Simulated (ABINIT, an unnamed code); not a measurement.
# Au2S (Pn-3m): one GW calculation in two programs, part 2 of 2

Wanted: a cross-check of GW on Au2S (Pn-3m) between programs and kinds of potentials.

ABINIT 10.8.3 and the unnamed code; LDA and many-body steps on it, plane waves. Known limits of the many-body steps: not at the basis limit; d shell near the gap, gap tends to lie low; no spin-orbit coupling; coarse k mesh.

So far. Step 4 (ABINIT, norm-conserving, Godby-Needs plasmon pole): The gap on the mesh goes from 1.99 eV to 2.52 eV, a correction of +0.53 eV. Step 5 (unnamed code, norm-conserving, Godby-Needs plasmon pole): Against G0W0 in ABINIT (2×2×2 mesh, 222 bands, screening to 141.5 eV, Godby-Needs plasmon pole), the gap moves by +0.045 eV.

In doubt: one-shot GW on d or f shells is unsure (steps 5, 6, 7), so the values of those runs are not to be relied on.

## (6) the unnamed code, PAW, contour deformation

This step: G0W0 on LDA, plane waves, PAW.

input.yaml

```yaml
crystal:
  lattice:
    - [5.27398218, 0.0, 0.0]
    - [0.0, 5.27398218, 0.0]
    - [0.0, 0.0, 5.27398218]
  atoms:
    - { symbol: S, position: [0.0, 0.0, 0.0] }
    - { symbol: S, position: [0.5, 0.5, 0.5] }
    - { symbol: Au, position: [0.25, 0.25, 0.75] }
    - { symbol: Au, position: [0.75, 0.25, 0.25] }
    - { symbol: Au, position: [0.25, 0.75, 0.25] }
    - { symbol: Au, position: [0.75, 0.75, 0.75] }
kpoints:
  mp_grid: { grid: [2, 2, 2] }
hamiltonian:
  xc: lda
scf:
  occupations: { method: fixed }
gw:
  n_empty_bands: 178
  ecut_chi: 141.5
  qp_bands: [v2, c2]
  qp_kpoints: [[0.0, 0.0, 0.0]]
  screening: { model: contour_deformation }
```

Started as:

```bash
dft run input.yaml --threads 8 --pin off --max-ram 18432MiB --backend cpu --events-out ev --progress --plain --runs-dir out
```

Numbers of over 12 decimals in the logs are rounded to 6 here.

The program printed:

```text
[...]
Crystal: 6 atoms, lattice volume = 146.695 Å³
Basis set: ecut = 420 eV, 2897 PW (Γ)
Bands: 53, of which v1, the nominal top of the filled ones, is band 44 counted from 1 (43 counted from 0)
Symmetry: 48 space group operations
[...]
k-points: 4 of 8
[...]
SCF iter   1: F=—  HF=-53198.149594 eV  |F-HF|=—  |Δ(HF+E_count)|=         —  Δρ=6.13e-3  dr2=5.50e-2  ethr=1.77e-3  ⟨swp⟩=5.0  Hψ=735  notcnv=0  defer=24
[...]
SCF iter   6: F=-53198.132258 eV  HF=-53198.132258 eV  |F-HF|=6.79e-9  |Δ(HF+E_count)|=   5.34e-7  Δρ=8.53e-6  dr2=9.49e-8  ethr=1.14e-10  ⟨swp⟩=9.0  Hψ=847  notcnv=0
SCF 1 converged in 6 iterations: F = -53198.132258 eV  dr2 = 9.49e-8
[...]
NSCF: frozen V_eff on 4 k-points
G₀W₀ screening: q 1/4
[... further progress lines ...]
SCF converged after 6 iterations
Free energy (F): -53198.132258 eV
[...]
Internal energy: -53198.132258 eV  (E = F + TS)
E sigma→0 (E₀):  -53198.132258 eV
Fermi energy:    8.588354 eV
[...]
--- Band table (eV) ---
  k-point 0: bands = [... 40 lower, 7.0070, 8.5884, 8.5884, 8.5884, 10.5623, 10.5623, 10.6532, 14.9149, ... 5 higher]
  k-point 1: bands = [... 40 lower, 7.9518, 7.9518, 8.1999, 8.1999, 12.7257, 12.7257, 12.8705, 12.8705, ... 5 higher]
  k-point 2: bands = [... 40 lower, 7.9487, 7.9487, 8.0158, 8.0158, 11.0460, 11.0460, 12.5659, 12.5659, ... 5 higher]
  k-point 3: bands = [... 40 lower, 7.6434, 7.9140, 7.9140, 7.9140, 12.0644, 12.0644, 12.0644, 13.5235, ... 5 higher]
--- G₀W₀: contour deformation, 7 samples at zero and on the imaginary axis and 0 off it, 8 q-points, 178 empty bands' worth ---
[...]
0    43      8.5884   -25.4525     3.0535   -22.2651  0.7490     8.4540     8.4544  root
     0    44      8.5884   -25.4525     3.0535   -22.2651  0.7490     8.4540     8.4544  root
     0    45     10.5623    -6.2174    -3.3905   -10.0301  0.7885    10.9881    10.9845  root
     0    46     10.5623    -6.2174    -3.3905   -10.0301  0.7885    10.9881    10.9845  root
```

Wall time 14 s (8 threads of Arm Neoverse N1, shared host); peak memory 0.7 GiB; 94 s of CPU time.

Numbers from this step:

| Quantity | Value |
| --- | --- |
| G0W0 gap on the points computed | 2.530 eV |
| starting gap on the mesh | 1.974 eV |
| Z at the valence top | 0.7490 |
| Z at the conduction bottom | 0.7885 |
| k of the valence top | 0, 0, 0 |
| k of the conduction bottom | 0, 0, 0 |
| gap by the linearised equation | 2.534 eV |

Against G0W0 in ABINIT (2×2×2 mesh, 222 bands, screening to 141.5 eV, Godby-Needs plasmon pole), the gap moves by +0.014 eV.

## (7) the unnamed code, norm-conserving, contour deformation

This step: G0W0 on LDA, plane waves, norm-conserving pseudopotentials.

Edit input.yaml of step 6 so:

```diff
@@ -16,2 +16,3 @@
   xc: lda
+  pseudopotentials: { kind: nc, accuracy: standard }
 scf:
@@ -24 +25,4 @@
   screening: { model: contour_deformation }
+  pair_densities: pseudo
+basis:
+  ecutwfc: 761.92
```

The program printed:

```text
[...]
Crystal: 6 atoms, lattice volume = 146.695 Å³
Basis set: ecut = 761.92 eV, 6979 PW (Γ)
Bands: 53, of which v1, the nominal top of the filled ones, is band 44 counted from 1 (43 counted from 0)
Symmetry: 48 space group operations
[...]
k-points: 4 of 8
[...]
k-point 3: bands = [... 40 lower, 7.6771, 7.9435, 7.9435, 7.9435, 12.0958, 12.0958, 12.0958, 13.5581, ... 5 higher]
[...]
0    43      8.6219   -21.4623     3.0630   -18.1560  0.7487     8.3773     8.3786  root
     0    44      8.6219   -21.4623     3.0630   -18.1560  0.7487     8.3773     8.3786  root
     0    45     10.5936    -5.5467    -3.3810    -9.3060  0.7885    10.9747    10.9719  root
     0    46     10.5936    -5.5467    -3.3810    -9.3060  0.7885    10.9747    10.9719  root
[key lines of the parts left out:]
SCF converged after 8 iterations
Free energy (F): -16661.231723 eV
Fermi energy:    8.621932 eV
```

It took 17 s on 8 threads; peak memory 1.1 GiB; 2 min of CPU time.

This step gave:

| Item | Value |
| --- | --- |
| G0W0 gap on the points computed | 2.593 eV |
| starting gap on the mesh | 1.972 eV |
| k of the valence top | 0, 0, 0 |
| k of the conduction bottom | 0, 0, 0 |
| gap by the linearised equation | 2.597 eV |

Against G0W0 in the unnamed code (2×2×2 mesh, 222 bands, screening to 141.5 eV, contour deformation), the gap moves by +0.063 eV.

## (8) Side by side

Times are wall times on the hardware named with each run, good to a factor of about two. A run's time includes the screening step that it read.

| run | mesh | bands | screening cutoff (eV) | DFT gap (eV) | gap on the mesh (eV) | direct (eV) | ε∞ used | time |
| --- | --- | --- | --- | --- | --- | --- | --- | --- |
| ABINIT, norm-conserving, Godby-Needs plasmon pole | 2×2×2 | 222 | 141.5 | 1.989 | 2.516 | 2.516 | 10.90 | - |
| unnamed code, norm-conserving, Godby-Needs plasmon pole | 2×2×2 | 222 | 141.5 | 1.972 | 2.561 | - | 11.04 | 15 s |
| unnamed code, PAW, contour deformation | 2×2×2 | 222 | 141.5 | 1.974 | 2.530 | - | 11.03 | 14 s |
| unnamed code, norm-conserving, contour deformation | 2×2×2 | 222 | 141.5 | 1.972 | 2.593 | - | 11.04 | 17 s |

## (9) Results

| Property | Result |
| --- | --- |
| ABINIT, norm-conserving, Godby-Needs plasmon pole | 2.516 eV |
| unnamed code, norm-conserving, Godby-Needs plasmon pole | 2.561 eV |
| unnamed code, PAW, contour deformation | 2.530 eV |
| unnamed code, norm-conserving, contour deformation | 2.593 eV |
| known limits | not at the basis limit; d shell near the gap, gap tends to lie low; no spin-orbit coupling; coarse k mesh |

What this shows: unnamed code, norm-conserving, Godby-Needs plasmon pole lies +0.045 eV from ABINIT, norm-conserving, Godby-Needs plasmon pole; the starts differ by −0.017 eV and the shifts by +0.062 eV. The unnamed code, PAW, contour deformation lies +0.014 eV from ABINIT, norm-conserving, Godby-Needs plasmon pole; the starts differ by −0.015 eV and the shifts by +0.029 eV. The unnamed code solves the quasiparticle equation for its root while ABINIT linearises it; linearised, the unnamed code gives 2.534 eV, +0.018 eV from ABINIT. The unnamed code, norm-conserving, contour deformation lies +0.077 eV from ABINIT, norm-conserving, Godby-Needs plasmon pole; the starts differ by −0.017 eV and the shifts by +0.094 eV. The unnamed code solves the quasiparticle equation for its root while ABINIT linearises it; linearised, the unnamed code gives 2.597 eV, +0.081 eV from ABINIT. Rows with PAW differ in potentials and in the treatment of core-valence exchange; only pairs with norm-conserving files and the same frequency model test the programs themselves. The unnamed code builds its density on the GW mesh itself and its time holds the whole chain; ABINIT read a density from a denser mesh. Bands and cutoff are finite, so the gap is not at the basis limit. The miss can reach some tenths of an eV and take either sign; the mesh is an error of its own. In the G0W0 runs levels were corrected at 1 k point alone, so a gap called «on the mesh» is the least over those, and an edge elsewhere would be missed. The 2×2×2 mesh is coarse for this cell (its supercell is 11 Å along the shortest edge). The RPA ε∞ on it, from the LDA start, is 11.04; such meshes misread the long-range screening, most where the gap is narrow. A d shell, filled or nearly so, lies near the gap. One-shot GW converges very slowly in bands there, not always from below, and on a semilocal start the gap tends to come out low; starts rich in exact exchange can overshoot instead. The many-body steps are scalar-relativistic: spin-orbit coupling is not in them.

[Paths, hosts, dates, memory and timing lines, banners, echoed tables and standing remarks are left out of the program output.]

[Logs are printed without paths, hosts, clocks, repeated set-up lines and the standing remarks that a program may print on its own settings, such as how far it seeks lower states.]

[Runs of the session that timed out or met a known fault of the program may be left out.]

[Hosts, paths, dates, database ids (printed as entryN), source tags and the programs' standing remarks are cut or masked in the printed files.]

[G0W0 gaps are taken among the corrected bands and points alone; a level outside them can change the order at an edge.]

[Where the unnamed code stands beside ABINIT at settings called matched, ABINIT's density can come from a denser mesh and the files from another edition; pairs whose starting gaps differed by over 0.03 eV were left out, so agreement reads better than it is.]
